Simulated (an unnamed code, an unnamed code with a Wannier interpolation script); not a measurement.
Rows from a G0W0 calculation on P2Ru (Pnnm) (unnamed code; G0W0 on LDA, plane waves, PAW; 4×4×6 mesh, 361 empty bands, screening to 150 eV), in eV. Spin-orbit coupling is left out.

```csv
row,k,band,start,Σx,Σc at the solution,Vxc
A,Γ,v1,13.392,-27.479,3.365,-24.431
B,"(0.000, 0.000, 0.167)",c2,15.086,-12.070,-3.930,-16.266
C,"(0.000, 0.000, 0.167)",c1,14.211,-15.957,-2.987,-19.322
D,Γ,c1,15.231,-11.118,-3.777,-15.075
E,Γ,c2,16.741,-10.598,-4.724,-15.563
F,"(0.000, 0.000, 0.167)",v1,12.982,-25.369,3.174,-22.411
```

Q: Work out each quasiparticle level and how far it moved.

The quasiparticle equation reads E = start + Σx + Σc(E) − Vxc.

```csv
row,E (eV),shift (eV)
A,13.709,+0.317
B,15.352,+0.266
C,14.589,+0.378
D,15.411,+0.180
E,16.983,+0.242
F,13.198,+0.216
```

The gap over the computed points goes from 0.54 eV to 0.88 eV.

Limits: not at the basis limit; no spin polarisation; d states lean on the start; no spin-orbit coupling; coarse k mesh.

Measured cost: 23 min on 12 threads of Arm Neoverse N1, shared host (unnamed code, G0W0, LDA, P2Ru, 6 atoms, k-mesh 4×4×6, cutoff 420 eV, 361 empty bands, screening cutoff 150 eV, contour deformation).

[Paths, hosts, dates, memory and timing lines, banners, echoed tables and standing remarks are left out of the program output.]

[Logs are printed without paths, hosts, clocks, repeated set-up lines and the standing remarks that a program may print on its own settings, such as how far it seeks lower states.]

[Runs of the session that timed out or met a known fault of the program may be left out.]

[Hosts, paths, dates, database ids (printed as entryN), source tags and the programs' standing remarks are cut or masked in the printed files.]
